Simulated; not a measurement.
# SrBr2 (Pnma): Se_Br, q = −1

How does the lattice of SrBr2 (Pnma) respond to Se_Br at charge −1, and which states lie at the filling edge? The model is a cell of 72 host atoms with 1 Br taken out and 1 Se put in.

Calculated with an electronic-structure code; plane-wave PAW DFT, PBEsol; relaxation and single points of a defect supercell at fixed charge in a uniform background.

This is a report of a sequence of runs, with most program output left out.

## Step 1: Set-up

The cell holds 72 atoms: 24 Sr, 47 Br and 1 Se. Its edges and angles: a = 11.228 Å, b = 14.057 Å, c = 15.403 Å, α = 90.0°, β = 90.0°, γ = 90.0°. It derives from SrBr2 (space group Pnma). Nearest the centre at fractional (0.625, 0.417, 0.440): Se33 at 0.00 Å, Sr4 at 3.04 Å, Sr28 at 3.04 Å, Sr37 at 3.05 Å, Br11 at 3.79 Å, Br35 at 3.79 Å, Br30 at 3.84 Å, Br42 at 3.87 Å. The cell carries charge −1.

Coordinates:

Known beforehand: the electronic dielectric constant, (3.26, 3.26, 3.29), and the static one, (6.43, 6.55, 6.35), from a response run on this crystal (DFPT, PBEsol) at that run's own cell.

The cell's shortest repeat is 11.2 Å.

## Step 2: Relaxing the atoms, PBEsol

Each atom starts 0.05 Å or so off its site in a random direction: a symmetric start keeps its symmetry, and would miss off-centre moves and Jahn–Teller distortions. Forces are taken at one point at (¼, ¼, ¼). The cell holds 1 electron more than the neutral one, with a uniform background that keeps it neutral on the whole.

File qm1.relax/input.yaml:

```yaml
crystal:
  lattice:
    - [11.2283681, 0.0, 0.0]
    - [0.0, 4.68556281, 0.0]
    - [0.0, 0.0, 7.70168959]
  atoms:
    - { symbol: Sr, position: [0.83182333, 0.25, 0.13628497] }
    - { symbol: Sr, position: [0.16817667, 0.75, 0.86371503] }
    - { symbol: Sr, position: [0.33182333, 0.25, 0.36371503] }
    - { symbol: Sr, position: [0.66817667, 0.75, 0.63628497] }
    - { symbol: Br, position: [0.39045606, 0.75, 0.61762279] }
    - { symbol: Br, position: [0.60954394, 0.25, 0.38237721] }
    - { symbol: Br, position: [0.12491414, 0.25, 0.6199282] }
    - { symbol: Br, position: [0.10954394, 0.25, 0.11762279] }
    - { symbol: Br, position: [0.62491414, 0.25, 0.8800718] }
    - { symbol: Br, position: [0.87508586, 0.75, 0.3800718] }
    - { symbol: Br, position: [0.89045606, 0.75, 0.88237721] }
    - { symbol: Br, position: [0.37508586, 0.75, 0.1199282] }
  supercell: [1, 3, 2]
  defects: [{ substitution: { at: 32, symbol: Se } }]
total_charge: -1
basis:
  ecutwfc: 420
  xc_grid: 2
hamiltonian:
  xc: pbesol
  pseudopotentials: { kind: paw, paw: { folder: soft_1 }, xc_functional: pbe }
kpoints:
  mp_grid: { grid: [1, 1, 1], shift: [0.25, 0.25, 0.25] }
scf:
  occupations: { method: fixed }
  max_iter: 60
output:
  forces: true
  charged_corrections: { epsilon: [3.26, 3.26, 3.29], static_epsilon: [6.43, 6.55, 6.35] }
relax:
  f_tol: 0.02
  max_steps: 80
  random_displacement: { amplitude: 0.05, seed: 1126 }
checkpoint:
  write: "../qm1.relax.run"
  compress: false
  write_wavefunctions: true
  write_every: 100000
```

Run with:

```
> dft run input.yaml --threads 4 --pin off --max-ram 15073MiB --backend cpu --events-out ev --progress --plain --runs-dir out
```

The job ended after 3.5 min (4 threads of Arm Neoverse V1, shared host; peak memory 4.5 GiB; 13 min of CPU time).

Step by step:

```tsv
step	energy less that of the first step (eV)	largest force component (eV/Å)
1	0.0000	0.8104
2	-0.6045	0.2034
3	-0.6404	0.0425
4	-0.6456	0.0123
```

The atoms that moved most (Å, from the sites as typed, ahead of the random displacement, the mean shift of all atoms taken out):

```tsv
atom	dx	dy	dz	length
Sr37	-0.085	0.001	-0.149	0.172
Sr28	-0.017	-0.126	0.113	0.170
Sr4	-0.019	0.124	0.112	0.168
Br11	0.085	-0.096	-0.018	0.129
Br35	0.084	0.094	-0.017	0.128
Br30	-0.028	-0.002	-0.086	0.090
Sr39	0.036	-0.001	-0.061	0.071
Br29	-0.032	0.027	-0.027	0.050
```

The largest force component ends at 0.0123 eV/Å, within the tolerance of 0.02 eV/Å. The energy fell by 0.65 eV, counted from the randomly displaced start.

Neighbours of Se33 at the end:

```tsv
atom	distance (Å)
Sr37	2.880
Sr4	2.881
Sr28	2.884
Br42	3.898
Br11	3.918
Br35	3.920
Br30	3.939
Br24	4.112
Br48	4.114
Br5	4.115
Br29	4.120
```

## Step 3: Single point

Defect states can disperse in a cell of this size, so the energy is taken again at a 2×2×2 shifted mesh, on the relaxed structure. This run also reports how far each state near the gap is spread.

The sampling is now a 2×2×2 shifted mesh.

File qm1.point/input.yaml:

```yaml
crystal:
  checkpoint: "../qm1.relax.run"
  host: checkpoint
total_charge: -1
basis:
  ecutwfc: 420
  xc_grid: 2
hamiltonian:
  xc: pbesol
  pseudopotentials: { kind: paw, paw: { folder: soft_1 }, xc_functional: pbe }
kpoints:
  mp_grid: { grid: [2, 2, 2], shift: [0.5, 0.5, 0.5] }
scf:
  occupations: { method: fermi_dirac, width: 0.01 }
  max_iter: 60
output:
  forces: true
  eigenvalues: true
  charged_corrections:
    epsilon: [3.26, 3.26, 3.29]
    static_epsilon: [6.43, 6.55, 6.35]
    defect_position: [0.624914, 0.416667, 0.440036]
  eigenstates: { localisation: true }
  populations: true
  band_densities: [{ bands: [v1, v1] }, { bands: [c1, c1] }]
  write_density: true
  write_potential: true
  volumetric_format: npy
checkpoint:
  read: "../qm1.relax.run"
  write: "../qm1.point.run"
  compress: false
  write_wavefunctions: false
  write_every: 100000
```

It took 8.4 min on 4 threads; peak memory 13 GiB; 33 min of CPU time.

Under PBEsol at a 2×2×2 shifted mesh the largest force component on this structure is 0.01 eV/Å.

From eigenstates.tsv, first k-point; energies on the run's zero. The participation number counts the atoms that a state is spread over, of 72; bands count from 0.

```tsv
spin	band	energy (eV)	occupation	participation	largest share on	share
both	287	2.678	2.00	19.0	Br10	0.16
both	288	2.685	2.00	20.8	Br34	0.11
both	289	2.739	2.00	24.7	Br9	0.10
both	290	4.387	2.00	1.7	Se33	0.75
both	291	4.402	2.00	1.8	Se33	0.74
both	292	4.684	2.00	1.7	Se33	0.77
both	293	7.689	0.00	69.3	Sr62	0.02
both	294	7.837	0.00	52.4	Sr62	0.04
both	295	7.870	0.00	53.7	Sr62	0.05
both	296	7.915	0.00	49.2	Sr38	0.05
both	297	7.968	0.00	45.7	Sr64	0.06
```

Under PBEsol at the first k-point of a 2×2×2 shifted mesh, the highest filled state is spread over 2 of 72 atoms, and the lowest empty one, 3.01 eV above it, is spread over 69 of 72 atoms.

Löwdin populations of the atoms near the centre, and their excess over far atoms of the same element, which can also hold differences between inequivalent host sites (the log counts sites from 0):

```tsv
atom	distance from the centre (Å)	electrons	excess
Se33	0.01	17.315	-
Sr28	2.87	8.416	0.006
Sr4	2.88	8.416	0.006
Sr37	2.88	8.412	0.003
Br42	3.91	7.671	-0.012
Br35	3.91	7.675	-0.007
Br11	3.92	7.676	-0.007
Br30	3.93	7.680	-0.003
```

Smooth density of the highest filled band in the ac plane at fractional y = 0.417, through the centre, with atoms of Sr and Br and Se within 0.45 Å of it.

Ten even steps from '0' (-0.03 Å⁻³) to '9' (0.40 Å⁻³), each cell a mean:
```
00000000000000000000000000000000
00000000000000000000000000000000
00000000000000000000000000000000
00000000000000000000000000000000
00000000000000000000000000000000
00000000000000000000000000000000
00000000000000000000000000000000
00000000000000000000000000000000
00000000000000000000000000000000
00000000000000000000000000010000
00000000000000000010000000000000
00000000000000011232100000000000
00000000000000013696113221000000
00000000000000013671058531100000
00000000000000011111256421000000
00000000000000000000112111000000
00000000000000000000000000000000
00000000000000000000000000000000
00000000000000000000000000000000
00000000000000000000000000000000
00000000000000000000000000000000
00000000000000000000000000000000
00000000000000000000000000000000
00000000000000000000000000000000
```
Columns run along a (11.2 Å), rows up along c (15.4 Å). Atoms in or near the plane, at fractional coordinates: Sr at (0.83, 0.07), Sr at (0.33, 0.18), Br at (0.61, 0.19), Br at (0.13, 0.31), Br at (0.11, 0.06), Se at (0.62, 0.44), Sr at (0.82, 0.56), Sr at (0.34, 0.68), Br at (0.61, 0.69), Br at (0.13, 0.81), Br at (0.11, 0.56), Br at (0.63, 0.94).

Smooth density of the lowest empty band in the ac plane at fractional y = 0.417, through the centre, with atoms of Sr and Br and Se within 0.45 Å of it.

Ten even steps from '_' (-0.55 × 1e-3 Å⁻³) to '@' (3.51 × 1e-3 Å⁻³), each cell a mean:
```
--::::::::::--==++++++====----::::..::--++##==::::--============
----------====++++++++====----::::..--====@@##::::--============
--::::::::::::--==========----::::..::==++==::::--==========----
::..--++##%%==::::--====--------::::......::::--==========------
....--==--@@%%::::----====------::::::::::::--==++++======----::
::..::--==++--::::------------::::..::::::::::--========------::
::::::::::::----::::++++::::--::..::****##++::::--====--------::
::::::::----==--::==%%##--..::::..::==--==++::::----==----------
::::..::::::::::::::====::::----::..::::::::::::--------::::::::
....::====--::::::--------------::::......::::::::::==++::..::::
..::==--++##--::::------------::::::..............--++++::..::::
....--==++--::::::--------::::::::......::::....::::--::::::--::
::::::..::::::------------::::......::::--====::::::::----------
----::::------======----::::::......--::__====::..::::----------
::::::....::::::--------::::::......::------::..::::--------::::
....::==++++--..::::----::::::::............::::------------::::
....------%%**::::::--------::::::::....::::----======------::::
::..::--====::::::::----------::::..........::--======------::::
::::::::::::::::::::++==::::--::..::======--::::--======--------
--::::::--------::==%%##::::::::..::==--++**--::--========------
--::::::::::----::::++==::::--::::..--++++--..::----====--------
::..--==++==::::----========----::::........::::..::==++::::----
..--++==**%%--::--==========----::::::::::::::::..--####::::--::
..::==####==::::--========------::::....::::::::::--====--------
```
Columns run along a (11.2 Å), rows up along c (15.4 Å). Atoms in or near the plane, at fractional coordinates: Sr at (0.83, 0.07), Sr at (0.33, 0.18), Br at (0.61, 0.19), Br at (0.13, 0.31), Br at (0.11, 0.06), Se at (0.62, 0.44), Sr at (0.82, 0.56), Sr at (0.34, 0.68), Br at (0.61, 0.69), Br at (0.13, 0.81), Br at (0.11, 0.56), Br at (0.63, 0.94).

Valence density in the ac plane at fractional y = 0.417, through the centre, with atoms of Sr and Br and Se within 0.45 Å of it. It is the smooth field of the valence electrons, not physical close to the nuclei.

Ten steps, logarithmic in the rise over the least value, from '_' (0 e/Å³) to '@' (29 e/Å³), each cell a mean:
```
____......________________________..--------::..________________
________________________________..::--::..----..________________
______......______________________..::::--::::..________________
__..::------::..______________________....______________________
__::--::__::--::________________________________________________
__..::------::..__________________....::::..____________________
______......____..--====--..____..::--::----::__________________
______________..--========--..__..----..::--::..________________
____........____::--====--::______..::::::::..____......________
..::------::::..____....______________________..::--====--..____
..----....--::..______________________________..--========::____
..::::----::..______________________............::--====::..____
____........______________________..--**##++::....______________
________________________________..::==%%@@##--..________________
____........______________________..::----::....________________
__..::------::..______________________......____________________
..::--::__----..________________________________________________
__..::------::..____....____________........____________________
______......__..::--====--..____..::------::..__________________
______________..--========--......----__::--::..________________
____........____..--====--..____..::::----::..____..::::..______
..::------::....______________________....____..::========::____
..----..::--::..______________________________..--========::..__
..::::----::..______________________..........__..::----::..____
```
Columns run along a (11.2 Å), rows up along c (15.4 Å). Atoms in or near the plane, at fractional coordinates: Sr at (0.83, 0.07), Sr at (0.33, 0.18), Br at (0.61, 0.19), Br at (0.13, 0.31), Br at (0.11, 0.06), Se at (0.62, 0.44), Sr at (0.82, 0.56), Sr at (0.34, 0.68), Br at (0.61, 0.69), Br at (0.13, 0.81), Br at (0.11, 0.56), Br at (0.63, 0.94).

## Step 4: A twin run

The same structure is run with another model, to see what that does to the forces and levels; the change is named below.

File qm1.try0/input.yaml:

```yaml
crystal:
  lattice:
    - [11.2283681, 0.0, 0.0]
    - [0.0, 14.05668842, 0.0]
    - [0.0, 0.0, 15.40337918]
  atoms:
    - { symbol: Sr, position: [0.83034988, 0.08426058, 0.07003385] }
    - { symbol: Sr, position: [0.17007332, 0.24940544, 0.43148581] }
[... 1 atom line left out ...]
    - { symbol: Sr, position: [0.66665359, 0.25850472, 0.32504509] }
    - { symbol: Br, position: [0.38774198, 0.24792584, 0.30675184] }
[... 5 atom lines left out ...]
    - { symbol: Br, position: [0.89812574, 0.24284479, 0.43967135] }
[... 12 atom lines left out ...]
    - { symbol: Br, position: [0.375494, 0.24627319, 0.55987869] }
[... 3 atom lines left out ...]
    - { symbol: Sr, position: [0.66681001, 0.57403807, 0.32513714] }
    - { symbol: Br, position: [0.38772872, 0.58492727, 0.30672243] }
    - { symbol: Br, position: [0.60719286, 0.41620809, 0.1852646] }
[... 2 atom lines left out ...]
    - { symbol: Se, position: [0.62484107, 0.41610349, 0.44064009] }
[... 1 atom line left out ...]
    - { symbol: Br, position: [0.89805837, 0.58972583, 0.43972283] }
[... 1 atom line left out ...]
    - { symbol: Sr, position: [0.82434444, 0.41640055, 0.55812776] }
[... 4 atom lines left out ...]
    - { symbol: Br, position: [0.60886149, 0.41639046, 0.69342463] }
[... 5 atom lines left out ...]
    - { symbol: Br, position: [0.3756681, 0.58623975, 0.55989107] }
[... 23 atom lines left out ...]
    - { symbol: Br, position: [0.37723768, 0.9164421, 0.56022341] }
  host:
    repeats: [1, 3, 2]
    atoms:
      - { symbol: Sr, position: [0.83182333, 0.25, 0.13628497] }
      - { symbol: Sr, position: [0.16817667, 0.75, 0.86371503] }
      # ... 10 more atoms of the perfect host
total_charge: -1
basis:
  ecutwfc: 420
  xc_grid: 2
hamiltonian:
  xc: pbesol
  dispersion: d3bjatm
  pseudopotentials: { kind: paw, paw: { folder: soft_1 }, xc_functional: pbe }
kpoints:
  mp_grid: { grid: [1, 1, 1], shift: [0.0, 0.0, 0.0] }
scf:
  occupations: { method: fixed }
  max_iter: 60
output:
  forces: true
  eigenvalues: true
  charged_corrections:
    epsilon: [3.26, 3.26, 3.29]
    static_epsilon: [6.43, 6.55, 6.35]
    defect_position: [0.624914, 0.416667, 0.440036]
```

The job ended after 39 s (4 threads; peak memory 2.7 GiB; 2.5 min of CPU time).

The change under test: hamiltonian.dispersion = "d3bjatm" and kpoints.mp_grid.shift = [0.0, 0.0, 0.0] (was [0.25, 0.25, 0.25]). Keys that steer the run, such as step limits, occupations and the start, can differ too, as the input shows.

With another functional, other potentials or another cell content the total energies don't compare. The largest force component is 0.021 eV/Å, against 0.012 at the end of the first run.

From the caveats of place-levels on the PBEsol run of this state at a 2×2×2 shifted mesh, each cut to its opening words:

- charge −1: its displacements don't fall off away from the defect: farther atoms stand 0.02 Å off the host's places

## Step 5: Summary of results

```yaml
charge: −1
total_moment: none, the run has no spin polarisation
energy_gained_in_the_first_finished_relaxation_of_this_state_as_set_up: 0.65 eV, from the randomly displaced start
largest_displacement_from_the_ideal_sites: 0.17 Å
neighbours_of_se33: Sr 2.88, Sr 2.88, Sr 2.88, Br 3.90, Br 3.92, Br 3.92, Br 3.94 Å
correction_by_place_levels_image_charge_and_alignment_pbesol: 0.21 eV
move_of_se33_off_its_site: 0.02 Å
highest_filled_state_at_the_first_k_point: spread over 2 of 72 atoms
lowest_empty_state_at_the_first_k_point: 3.01 eV above it, spread over 69 of 72 atoms
```

**Reading.** At charge −1 the cell relaxes by 0.65 eV from its start (a figure that depends in part on that start) in its first finished relaxation; after the last one (PBEsol) atoms stand up to 0.17 Å from the ideal sites; at the first k-point the highest filled state is spread over 2 of 72 atoms and the lowest empty one lies 3.01 eV above it. place-levels (PBEsol) holds charge −1 at 0 μB, and puts (0/−1) at 1.72 eV above the valence top, with a gap of 4.42 eV. The energy fell by 0.646 eV from the randomly displaced start; against the sites as typed, Sr37 ends farthest off, by 0.17 Å, once the mean shift is taken out. Against a neutral run at the same places, place-levels reads the difference in charge as narrow (1.19 Å where it is widest against the cell, wide from 1.94 Å); the carrier so read can be that of either run. Limits: PBEsol makes the gap too small and tends to spread out bound carriers.

[Logs are printed without paths, hosts, clocks, repeated set-up lines and the standing remarks that a program may print on its own settings, such as how far it seeks lower states.]

[Hosts, paths, dates, database ids (printed as entryN), source tags and the programs' standing remarks are cut or masked in the printed files.]

[A defect's name tells the site on which it was built; relaxed atoms can leave that site.]

[For some hosts the program warned that the k-mesh of the response run may be too coarse for force constants and the static dielectric constant; such warnings are not shown here.]
